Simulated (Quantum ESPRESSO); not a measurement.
Entries from a set of simulations; values are calculated unless marked as measured.

V (Im-3m): pw.x, ph.x and EPW. The structure is cubic, space group Im-3m (No. 229). The conventional cell has a = 2.997 Å, b = 2.997 Å, c = 2.997 Å, α = 90.00°, β = 90.00°, γ = 90.00°. Nearest to V lie 8 V at 2.60 Å. The calculation used DFT PBE, scalar-relativistic, plane waves, PseudoDojo 0.4.1 norm-conserving pseudopotentials in Quantum ESPRESSO 7.5, with cutoff 1142.9 eV, cold occupations, smearing width 0.2721 eV, n Wannier 9, projections V: s;p;d, frozen window top 2.5 eV over the Fermi level, coarse k mesh 8×8×8, 4×4×4 q-mesh, 12×12×12 k-mesh in one of its runs. The lowest solved frequency off the zone centre is 98.2 cm⁻¹, the lowest interpolated frequency on the path is -32.9 cm⁻¹ and the band error of the Wannier functions is 3 meV r.m.s.. It took 6 runs, 27 min in all on 8 MPI ranks of Arm Neoverse N1, shared host (the runs of this entry). This run has no spin polarisation, although V can carry a moment. A branch goes imaginary (drawn negative), down to -32.9 cm⁻¹ between Γ and H, between computed points or near Γ, where interpolation can make such dips. Off the zone centre all modes solved on the 4×4×4 mesh are real, but the Fourier interpolation between them turns a branch imaginary, down to 32.9i cm⁻¹. Force constants of long range, as near Kohn anomalies, are cut off by so coarse a mesh; a finer q mesh is needed before couplings can be summed, so the chain stops without λ or ρ.

```
V
1.0
    -1.49848    1.49848    1.49848
     1.49848   -1.49848    1.49848
     1.49848    1.49848   -1.49848
V
1
Direct
  0.00000 0.00000 0.00000
```

[The logs of pw.x and epw.x are selected lines.]

[Logs are printed without paths, hosts, clocks, repeated set-up lines and the standing remarks that a program may print on its own settings, such as how far it seeks lower states.]

[Hosts, paths, dates, database ids (printed as entryN), source tags and the programs' standing remarks are cut or masked in the printed files.]
